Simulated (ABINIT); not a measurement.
A series of runs on Diamond (Fd-3m, 2 atoms a cell).

```
C
1.0
     0.00000    1.78337    1.78337
     1.78337    0.00000    1.78337
     1.78337    1.78337    0.00000
C
2
Direct
  0.00000 0.00000 0.00000
  0.25000 0.25000 0.25000
```

The cell and positions come from the Crystallography Open Database and are kept as given unless a step says otherwise.

One G0W0 run on PBE (8×8×8 mesh, 66 bands, screening to 244.9 eV, Godby-Needs plasmon pole) corrected all points of the mesh. The rows give the highest filled level at some of them and its correction, each set counted from its own valence top. Program: ABINIT 10.8.3.

```tsv
k point	PBE level (eV)	correction (eV)
(-0.250, 0.500, 0.250)	-8.332	-0.525
(-0.375, 0.375, 0.000)	-5.379	-0.355
(0.500, 0.250, 0.125)	-4.09	-0.288
(0.375, 0.250, 0.125)	-2.894	-0.217
(-0.250, 0.125, 0.000)	-1.846	-0.127
Γ	0	0.000
```

Fit the values against the PBE level by a straight line and predict the withheld point, (0.500, 0.375, 0.125) (PBE level = -5.951). How good is the prediction?

Least squares: the means are x = -3.757 and y = -0.252 eV; Σ(x − x̄)(y − ȳ) = 2.645 and Σ(x − x̄)² = 42.18, so the slope is 0.06271.

correction: -0.016 +0.0627 x eV, with an r.m.s. residual of 0.013 eV. It predicts -0.390 eV; the run gave -0.395 eV, a miss of −0.005 eV, 1 % of the range of the series. The prediction is good.

A rigid shift has slope zero. Here the highest filled band is stretched by 6.3 %, and over these points the correction spans 0.53 eV.

Limits: not at the basis limit.

Measured cost of this study's runs, whether or not they are used above (ABINIT, PBE, C, 2 atoms, cutoff 37 Ha), all on 4 MPI ranks of Arm Neoverse V1, shared host:

| run | k-mesh | bands | screening cutoff | frequencies | wall time |
| --- | --- | --- | --- | --- | --- |
| SCF | 10×10×10 | – | – | – | 3.9 s |
| states at fixed density | 8×8×8 | 74 | – | – | 8 s |
| screening | 8×8×8 | 66 | 9 Ha | plasmon pole | 49 s |
| G0W0 self-energy | 8×8×8 | 66 | 9 Ha | plasmon pole | 9.4 min |

Each time is that of one step. Some steps read the files of earlier runs, which need not all be listed here.

[Paths, hosts, dates, memory and timing lines, banners, echoed tables and standing remarks are left out of the program output.]

[Logs are printed without paths, hosts, clocks, repeated set-up lines and the standing remarks that a program may print on its own settings, such as how far it seeks lower states.]

[Runs of the session that timed out or met a known fault of the program may be left out.]

[Hosts, paths, dates, database ids (printed as entryN), source tags and the programs' standing remarks are cut or masked in the printed files.]

[G0W0 gaps are taken among the corrected bands and points alone; a level outside them can change the order at an edge.]

[Where the unnamed code stands beside ABINIT at settings called matched, ABINIT's density can come from a denser mesh and the files from another edition; pairs whose starting gaps differed by over 0.03 eV were left out, so agreement reads better than it is.]
